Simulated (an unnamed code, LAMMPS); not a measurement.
# Glassy CaAl2SiO6 (110 atoms): cheaper and dearer calculations compared

Aim: see how far forces, energy, pressure and gap of glassy CaAl2SiO6 (110 atoms) move when the settings change, and what each change costs. A setting counts as converged where the r.m.s. difference of forces stays under 1 % of the r.m.s. force.

Program: the unnamed code. Level of theory: Kohn-Sham DFT, PBE, PAW (set soft_2), plane waves. Results are calculated unless marked as measured.

Measured values to set the calculation against. A Ca0.33Al0.67Si0.33O2 glass plate was measured by high-energy x-ray diffraction at 20 K and the Si-O distance was fitted in the PDF (“Polyhedral units and network connectivity in calcium aluminosilicate glasses from high-energy x-ray diffraction”, 2000, arxiv:cond-mat/0007490): nearest Si–O distance 1.6 Å; nearest Al–O distance 1.75 Å; number of O about Al 3.95; nearest Ca–O distance 2.34 Å; number of O about Ca 5.3.

## 1. Starting point

The cell holds 110 atoms: 22 Al, 11 Ca, 66 O and 11 Si. Cell: a = 11.054 Å, b = 11.054 Å, c = 11.054 Å, α = 90.0°, β = 90.0°, γ = 90.0°. 110 atoms (22 Al, 11 Ca, 66 O, 11 Si) placed at random at 2.9 g/cm³, melted at 4500 K for 20 ps at fixed volume with the Morse and Coulomb pair potential with partial charges (Pedone, Malavasi, Menziani, Cormack and Segre, J. Phys. Chem. B 110, 11780 (2006)). Quenched from 4500 K to 300 K at 10 K/ps and fixed volume, held 20 ps at zero pressure.

Limits known from the start: The quench rate of 10 K/ps far exceeds what a furnace or splat quench reaches, so expect more defects and frozen-in strain than in a real sample. The network of bonds at the start is that of the classical potential that made the cell, and needn't be the one that DFT or experiment would give. The Brillouin zone is sampled at Γ only, in a cell whose shortest periodic width is 11 Å.

## 2. The classical run that made the cell

A classical potential supplies the starting structure, since it reaches far longer times than DFT.

This step: classical MD, Morse and Coulomb pair potential with partial charges (Pedone, Malavasi, Menziani, Cormack and Segre, J. Phys. Chem. B 110, 11780 (2006)) (LAMMPS 22 Jul 2025 - Update 4).

in.lmp reads:

```
# melt-quench of Al22Ca11O66Si11
units metal
atom_style charge
boundary p p p
region box block 0 11.1194 0 11.1194 0 11.1194
create_box 4 box
mass 1 26.9815   # Al
mass 2 40.0780   # Ca
mass 3 15.9990   # O
mass 4 28.0850   # Si
create_atoms 1 random 22 847091 NULL overlap 1.5 maxtry 2000
create_atoms 2 random 11 847098 NULL overlap 1.5 maxtry 2000
create_atoms 3 random 66 847105 NULL overlap 1.5 maxtry 2000
create_atoms 4 random 11 847112 NULL overlap 1.5 maxtry 2000
pair_style hybrid/overlay pedone 5.5 coul/long 8.0
pair_coeff * * coul/long
pair_coeff 1 3 pedone 0.361581 1.900442 2.164818 0.9   # Al-O
pair_coeff 2 3 pedone 0.030211 2.241334 2.923245 5   # Ca-O
pair_coeff 3 3 pedone 0.042395 1.379316 3.618701 22   # O-O
pair_coeff 3 4 pedone 0.340554 2.006700 2.100000 1   # Si-O
set type 1 charge 1.8
set type 2 charge 1.2
set type 3 charge -1.2
set type 4 charge 2.4
kspace_style pppm 1.0e-4
neigh_modify delay 0 every 1 check yes
thermo_style custom step time temp pe press density
thermo_modify norm yes
timestep 0.002
thermo 100
min_style cg
minimize 1e-4 1e-4 200 2000
reset_timestep 0
velocity all create 4500 847092 mom yes dist gaussian
# [... 11 lines left out ...]
fix md all nvt temp 4500 300 0.2
run 210000 post no
unfix md
thermo 3333
fix md all npt temp 300 300 0.2 iso 0 0 2
run 10000 post no
unfix md
write_dump all custom glass.dump id type xs ys zs modify sort id
```

The run is started by

```console
> lmp -in in.lmp -log none -nocite
```

Numbers of over 12 decimals in the logs are rounded to 6 here.

Output:

```text
LAMMPS (22 Jul 2025 - Update 4)
Created orthogonal box = (0 0 0) to (11.1194 11.1194 11.1194)
Created 22 atoms
Created 11 atoms
Created 66 atoms
Created 11 atoms
PPPM initialization ...
  G vector (1/distance) = 0.38060271
  grid = 12 12 12
  estimated relative force accuracy = 5.9420136e-05
   Step          Time           Temp          PotEng         Press         Density
         0   0              0             -0.277549       907287.51      2.8979652
        98   0.196          0             -13.472681     -24834.384      2.8979652
Minimization stats:
  Stopping criterion = energy tolerance
  Energy initial, next-to-last, final =
    -0.277549001903052  -13.4714310156472  -13.4726812400418
  Force two-norm initial, final = 344.22744 2.0597888
  Iterations, force evaluations = 98 135
   Step          Time           Temp          PotEng         Press         Density
[... 7 lines left out ...]
      3332   6.664          4615.0337     -12.801432      57653.462      2.8979652
      4998   9.996          4080.1769     -12.80307       81495.453      2.8979652
      6664   13.328         5300.935      -12.821165      66053.016      2.8979652
      8330   16.66          4435.3168     -12.789229      27992.106      2.8979652
      9996   19.992         4401.7509     -12.823238      93154.376      2.8979652
[... 1 line left out ...]
   Step          Time           Temp          PotEng         Press         Density
[... 12 lines left out ...]
   Step          Time           Temp          PotEng         Press         Density
[... 1 line left out ...]
    223311   446.622        289.57116     -13.541168     -3694.0039      2.9582113
    226644   453.288        300.36634     -13.542016     -2405.8983      2.9679666
    229977   459.954        308.57367     -13.538988     -643.83897      2.9834202
    231000   462            263.8475      -13.541565      3562.7356      2.9498663
```

## 3. Plane-wave single point

This run is the reference for what follows, at a cutoff of 420 eV.

input.yaml reads:

```yaml
crystal:
  lattice:
    - [11.0538, 0.0, 0.0]
    - [0.0, 11.0538, 0.0]
    - [0.0, 0.0, 11.0538]
  atoms:
    - { symbol: Al, position: [0.20535, 0.29945, 0.41828] }
    - { symbol: Al, position: [0.07826, 0.80417, 0.52881] }
    - { symbol: Al, position: [0.96954, 0.86503, 0.77086] }
    - { symbol: Al, position: [0.59691, 0.12986, 0.86326] }
    - { symbol: Al, position: [0.0623, 0.74933, 0.08884] }
    - { symbol: Al, position: [0.78206, 0.23421, 0.02718] }
    - { symbol: Al, position: [0.86517, 0.94043, 0.20275] }
    - { symbol: Al, position: [0.26389, 0.51285, 0.78947] }
    - { symbol: Al, position: [0.14123, 0.02064, 0.07024] }
    - { symbol: Al, position: [0.11188, 0.01733, 0.34208] }
    - { symbol: Al, position: [0.43706, 0.41961, 0.28952] }
    - { symbol: Al, position: [0.46199, 0.97299, 0.49632] }
    - { symbol: Al, position: [0.5363, 0.22196, 0.13858] }
    - { symbol: Al, position: [0.87753, 0.69136, 0.28622] }
    - { symbol: Al, position: [0.96522, 0.18904, 0.20952] }
    - { symbol: Al, position: [0.5703, 0.93736, 0.24076] }
    - { symbol: Al, position: [0.42398, 0.52521, 0.55689] }
    - { symbol: Al, position: [0.91274, 0.10571, 0.53234] }
    - { symbol: Al, position: [0.20247, 0.25511, 0.72106] }
    - { symbol: Al, position: [0.19748, 0.03286, 0.58552] }
    - { symbol: Al, position: [0.2277, 0.78707, 0.75486] }
    - { symbol: Al, position: [0.11744, 0.49839, 0.53699] }
    - { symbol: Ca, position: [0.30543, 0.80381, 0.27785] }
    - { symbol: Ca, position: [0.71524, 0.62552, 0.89052] }
    - { symbol: Ca, position: [0.42759, 0.20546, 0.59715] }
    - { symbol: Ca, position: [0.75653, 0.4383, 0.23014] }
    - { symbol: Ca, position: [0.91139, 0.38097, 0.80704] }
    - { symbol: Ca, position: [0.71478, 0.13718, 0.36113] }
    - { symbol: Ca, position: [0.50866, 0.41757, 0.97094] }
    - { symbol: Ca, position: [0.64738, 0.62476, 0.44178] }
    - { symbol: Ca, position: [0.39999, 0.72461, 0.9491] }
    - { symbol: Ca, position: [0.35145, 0.13446, 0.27572] }
    - { symbol: Ca, position: [0.2012, 0.28728, 0.00674] }
    - { symbol: O, position: [0.61675, 0.45233, 0.81179] }
    - { symbol: O, position: [0.80372, 0.18967, 0.17502] }
    - { symbol: O, position: [0.59129, 0.22689, 0.74005] }
    - { symbol: O, position: [0.30487, 0.88694, 0.84738] }
    - { symbol: O, position: [0.29524, 0.34527, 0.79604] }
    - { symbol: O, position: [0.4815, 0.88985, 0.36822] }
    - { symbol: O, position: [0.46169, 0.53742, 0.40607] }
    - { symbol: O, position: [0.97008, 0.56319, 0.26182] }
    - { symbol: O, position: [0.30669, 0.03064, 0.47967] }
    - { symbol: O, position: [0.85286, 0.24704, 0.46284] }
    - { symbol: O, position: [0.11103, 0.87306, 0.39784] }
    - { symbol: O, position: [0.70858, 0.79909, 0.0331] }
    - { symbol: O, position: [0.84894, 0.83478, 0.85565] }
    - { symbol: O, position: [0.01781, 0.6479, 0.98872] }
    - { symbol: O, position: [0.54142, 0.10278, 0.47604] }
    - { symbol: O, position: [0.81201, 0.99424, 0.5018] }
    - { symbol: O, position: [0.58362, 0.60045, 0.05567] }
    - { symbol: O, position: [0.48174, 0.89548, 0.62617] }
    - { symbol: O, position: [0.97165, 0.33709, 0.24424] }
    - { symbol: O, position: [0.07941, 0.74592, 0.78743] }
    - { symbol: O, position: [0.96264, 0.04225, 0.28625] }
    - { symbol: O, position: [0.24592, 0.08006, 0.96036] }
    - { symbol: O, position: [0.38732, 0.26066, 0.10618] }
    - { symbol: O, position: [0.83896, 0.97417, 0.05554] }
    - { symbol: O, position: [0.69473, 0.81111, 0.60607] }
    - { symbol: O, position: [0.30836, 0.65901, 0.76931] }
    - { symbol: O, position: [0.09128, 0.64753, 0.52576] }
    - { symbol: O, position: [0.18926, 0.87636, 0.62782] }
    - { symbol: O, position: [0.26634, 0.50396, 0.59569] }
    - { symbol: O, position: [0.13871, 0.44121, 0.37507] }
    - { symbol: O, position: [0.36722, 0.50875, 0.18272] }
    - { symbol: O, position: [0.2107, 0.26437, 0.56601] }
    - { symbol: O, position: [0.982, 0.41432, 0.57395] }
    - { symbol: O, position: [0.30491, 0.52062, 0.96605] }
    - { symbol: O, position: [0.07317, 0.24456, 0.8063] }
    - { symbol: O, position: [0.80956, 0.3858, 0.02827] }
    - { symbol: O, position: [0.72107, 0.93322, 0.27039] }
    - { symbol: O, position: [0.35161, 0.31647, 0.36123] }
    - { symbol: O, position: [0.50766, 0.40485, 0.61556] }
    - { symbol: O, position: [0.61547, 0.22733, 0.99645] }
    - { symbol: O, position: [0.1438, 0.45372, 0.1338] }
    - { symbol: O, position: [0.75465, 0.3719, 0.64198] }
    - { symbol: O, position: [0.57403, 0.75687, 0.80997] }
    - { symbol: O, position: [0.05863, 0.06616, 0.52473] }
    - { symbol: O, position: [0.89166, 0.14986, 0.68361] }
    [... 26 atom lines left out ...]
    - { symbol: Si, position: [0.32314, 0.03083, 0.8503] }
    - { symbol: Si, position: [0.96131, 0.13885, 0.80892] }
    - { symbol: Si, position: [0.05212, 0.44949, 0.24917] }
    - { symbol: Si, position: [0.55603, 0.78193, 0.67526] }
    - { symbol: Si, position: [0.61881, 0.36417, 0.69884] }
    - { symbol: Si, position: [0.84611, 0.37776, 0.5266] }
kpoints:
  mp_grid: { grid: [1, 1, 1] }
hamiltonian:
  xc: pbe
scf:
  occupations: { method: fixed }
output:
  forces: true
  stress: true
  populations: intrinsic
  dos:
    method: { smearing: { sigma: 0.1 } }
    de: 0.1
    projected: { site_lists: { Al: [Al], Ca: [Ca], O: [O], Si: [Si] } }
  eigenvalues: true
  write_density: true
  write_potential: true
  volumetric_format: npy
  elf: true
```

The run is started by

```console
> dft run input.yaml --threads 8 --pin off --max-ram 15872MiB --backend cpu --events-out ev --progress --plain --runs-dir out
```

Output:

```text
Engine: dft, x86_64-unknown-linux-gnu
Pseudopotentials: kind: paw
Pseudopotential: Al, paw, valence charge 3, recommended cutoff 420 eV (normal), Al.paw
Pseudopotential: Ca, paw, valence charge 10, recommended cutoff 420 eV (normal), Ca.paw
Pseudopotential: O, paw, valence charge 6, recommended cutoff 420 eV (normal), O.paw
Pseudopotential: Si, paw, valence charge 4, recommended cutoff 420 eV (normal), Si.paw
Functional definition: PBE
  parameter kappa = 0.804
  parameter beta = 0.066725
  exchange = pbe_x(kappa = kappa, mu = beta*pi^2/3)
  correlation = pbe_c(beta = beta)
Crystal: 110 atoms, lattice volume = 1350.625 Å³
Basis set: ecut = 420 eV, 26529 PW (Γ), exchange–correlation on 150×150×150 points (8 copies of the dense FFT grid, shifted against one another)
Bands: 418, of which v1, the nominal top of the filled ones, is band 308 counted from 1 (307 counted from 0)
Symmetry: 1 space group operations
Space group: P1 (ITA 1), of the structure as read, at distance tolerance 1.1e-4 Å
k-points: 1
Non-local potential: Al, projectors of the file, l = 0: 2, l = 1: 2, l = 2: 1
Non-local potential: Ca, projectors of the file, l = 0: 3, l = 1: 2, l = 2: 2
Non-local potential: O, projectors of the file, l = 0: 2, l = 1: 2, l = 2: 1
Non-local potential: Si, projectors of the file, l = 0: 2, l = 1: 2, l = 2: 2
PAW form: soft (Blöchl's): semilocal exchange-correlation on the pseudo side does not see the compensation charge
PAW one-centre angular grid: Al, 110 points (default); XC on 64 Gauss nodes
PAW one-centre angular grid: Ca, 110 points (default); XC on 64 Gauss nodes
PAW one-centre angular grid: O, 110 points (default); XC on 64 Gauss nodes
PAW one-centre angular grid: Si, 110 points (default); XC on 64 Gauss nodes
Initial density: superposition of atomic densities (neutral atoms: chi_scale 0, normalization atom), corrected by the library's trained network
Initial wavefunctions: pseudopotential atomic-orbital guess
Functional: x = pbe(κ = 0.804, μ = 0.219515), c = pbe(β = 0.066725)
SCF iter   1: F=—  HF=-76399.672639 eV  |F-HF|=—  |Δ(HF+E_count)|=         —  Δρ=2.05e-3  dr2=6.88e-2  ethr=1.77e-3  ⟨swp⟩=6.0  Hψ=1509  notcnv=0  defer=107
preconditioner: auto → Resta (q_TF=auto, 2.394 Å⁻¹)  ε∞=3.4  [insulator: Δε(μ)=3.270 eV  Ē_g=15.961 eV  n_scr=304 (ndim 8)  ℏωp=24.6 eV  f_vac=0.066  ε∞_Penn≈3.4]
SCF iter   2: F=—  HF=-76399.691244 eV  |F-HF|=—  |Δ(HF+E_count)|=   1.86e-2  Δρ=1.10e-3  dr2=1.74e-2  ethr=1.12e-5  ⟨swp⟩=4.0  Hψ=783  notcnv=0  defer=108
SCF iter   3: F=—  HF=-76399.694961 eV  |F-HF|=—  |Δ(HF+E_count)|=   3.72e-3  Δρ=4.95e-4  dr2=4.75e-3  ethr=2.82e-6  ⟨swp⟩=4.0  Hψ=517  notcnv=0  defer=108
SCF iter   4: F=—  HF=-76399.695354 eV  |F-HF|=—  |Δ(HF+E_count)|=   3.94e-4  Δρ=1.70e-4  dr2=4.06e-4  ethr=7.70e-7  ⟨swp⟩=3.0  Hψ=516  notcnv=0  defer=108
SCF iter   5: F=—  HF=-76399.695378 eV  |F-HF|=—  |Δ(HF+E_count)|=   2.37e-5  Δρ=8.75e-5  dr2=1.00e-4  ethr=6.59e-8  ⟨swp⟩=2.0  Hψ=513  notcnv=0  defer=108
SCF iter   6: F=—  HF=-76399.695400 eV  |F-HF|=—  |Δ(HF+E_count)|=   2.16e-5  Δρ=4.66e-5  dr2=2.54e-5  ethr=1.63e-8  ⟨swp⟩=2.0  Hψ=513  notcnv=0  defer=108
SCF iter   7: F=—  HF=-76399.691580 eV  |F-HF|=—  |Δ(HF+E_count)|=   3.82e-3  Δρ=1.38e-5  dr2=2.41e-6  ethr=4.12e-9  ⟨swp⟩=2.0  Hψ=721  notcnv=0  defer=107
SCF iter   8: F=—  HF=-76399.691581 eV  |F-HF|=—  |Δ(HF+E_count)|=   1.83e-6  Δρ=8.48e-6  dr2=8.19e-7  ethr=3.90e-10  ⟨swp⟩=2.0  Hψ=559  notcnv=0  defer=107
SCF iter   9: F=-76399.691582 eV  HF=-76399.691582 eV  |F-HF|=6.49e-9  |Δ(HF+E_count)|=   1.40e-7  Δρ=2.54e-6  dr2=7.11e-8  ethr=1.62e-11  ⟨swp⟩=23.0  Hψ=4635  notcnv=0
SCF 1 converged in 9 iterations: F = -76399.691582 eV  dr2 = 7.11e-8
  greatest PAW one-centre occupation: 0.995 electrons in one spin orbital (limit 2), on the Ca atom at site 31 (counted from 0), in its partial waves of l = 0
SCF converged after 9 iterations
Free energy (F): -76399.691582 eV
Harris-Foulkes:  -76399.691582 eV  (|F-HF|=6.49e-9)
Internal energy: -76399.691582 eV  (E = F + TS)
E sigma→0 (E₀):  -76399.691582 eV
Fermi energy:    5.710915 eV
--- Per-component energies (eV) ---
  E_band       = -2541.866308
  E_kinetic    = 15949.393994
  E_local      = -37135.440107  (includes V_loc(G=0)·N_el)
  E_nonlocal   = 4371.864367
  E_hartree    = 13446.465424
  E_xc         = -7957.903544
  E_vxc        = -9374.953097  (∫ρ·V_xc dr)
  E_paw        = -35861.884650  (= ΣΔE_a)
  E_vpaw       = -3245.822094  (= ΣTr[D̂ρ^β])
  E_aug_tail   = 0.167598  (compensation charges beyond the density's cutoff)
  E_ewald      = -29212.354663
  E_smearing   = -0.000000  (= −TS)
  E_closure    = -0.000000  (closes the sum)
  Σ components = -76399.691582   (vs F -76399.691582, Δ=0.00e0)
--- Forces (eV/Å), atoms counted from 1 ---
  atom   1  Al     0.15612155    -0.02971164    -1.46598171
  atom   2  Al     0.28711665    -1.88559983     0.61750635
  atom   3  Al     0.32687294     0.00820944    -0.03208136
  atom   4  Al    -0.22067875    -0.82047097     0.46937586
  atom   5  Al     0.13450689     1.28292620     1.03875823
  atom   6  Al     0.22098903     0.37690126    -0.25943383
  atom   7  Al    -0.16193690     0.22974475    -0.05540159
  atom   8  Al    -0.17712644    -2.20136201    -0.42953032
  atom   9  Al     1.14852367     0.64247641     0.39942543
  atom  10  Al    -0.10623332     2.02886174     1.01809718
  atom  11  Al     0.99993060     1.04012988     0.94342686
  atom  12  Al    -0.84999414     0.05942776    -0.78321928
  atom  13  Al    -0.01095567     0.33419085    -0.64184757
  atom  14  Al    -0.05100171    -0.66941185     1.73240741
[...]
atom 109  Si     0.53334188     0.68461593     0.81280943
  atom 110  Si     1.14524182     1.16350815    -0.68524202
  max |Σ_I F_I| component: 9.45e-5 eV/Å
--- Stress (GPa, compression-positive) ---
        7.890824       1.202006       0.296414
        1.202007      10.198103       0.515317
        0.296411       0.515318       9.302844
  P = ⅓ Tr σ = 9.1306 GPa (91.306 kbar)
--- Band table (eV) ---
  k-point 0: bands = ["-34.5374", "-34.4765", "-33.8376", "-33.8291", [... 402 levels ...], "14.4507", "14.4902", "14.5140", "14.5567", "14.5881", "14.6324", "14.6679", "14.7550", "14.8140", "14.8473", "14.8695", "14.9755"]
--- intrinsic populations: 110 sites ---
  site symbol       q [e]
     0     Al      1.7356
     1     Al      1.6844
     2     Al      1.6012
[...]
109     Si      2.3360
  spilling = -0.000000 (of n_electrons = 616.000000)
```

The job ended after 12 s (8 threads of Intel Xeon Platinum 8375C at 2.90GHz (Ice Lake), shared host; peak memory 2 GiB).

Numbers from this run:

```yaml
free_energy: -76399.6916 eV
free_energy_per_atom: -694.5427 eV/atom
scf_cycles: 9
pressure: 9.131 GPa
r_m_s_force_component: 1.046 eV/Å
longest_force: 3.87 eV/Å
fermi_energy: 5.711 eV
spacing_of_highest_filled_and_lowest_empty_level: 3.226 eV
```

The r.m.s. force component of 1.0 eV/Å and the pressure of 9.1 GPa set the scale for the differences below.

(Continued in part 2 of 4.)

[Logs are printed without paths, hosts, clocks, repeated set-up lines and the standing remarks that a program may print on its own settings, such as how far it seeks lower states.]

[Hosts, paths, dates, database ids (printed as entryN), source tags and the programs' standing remarks are cut or masked in the printed files.]
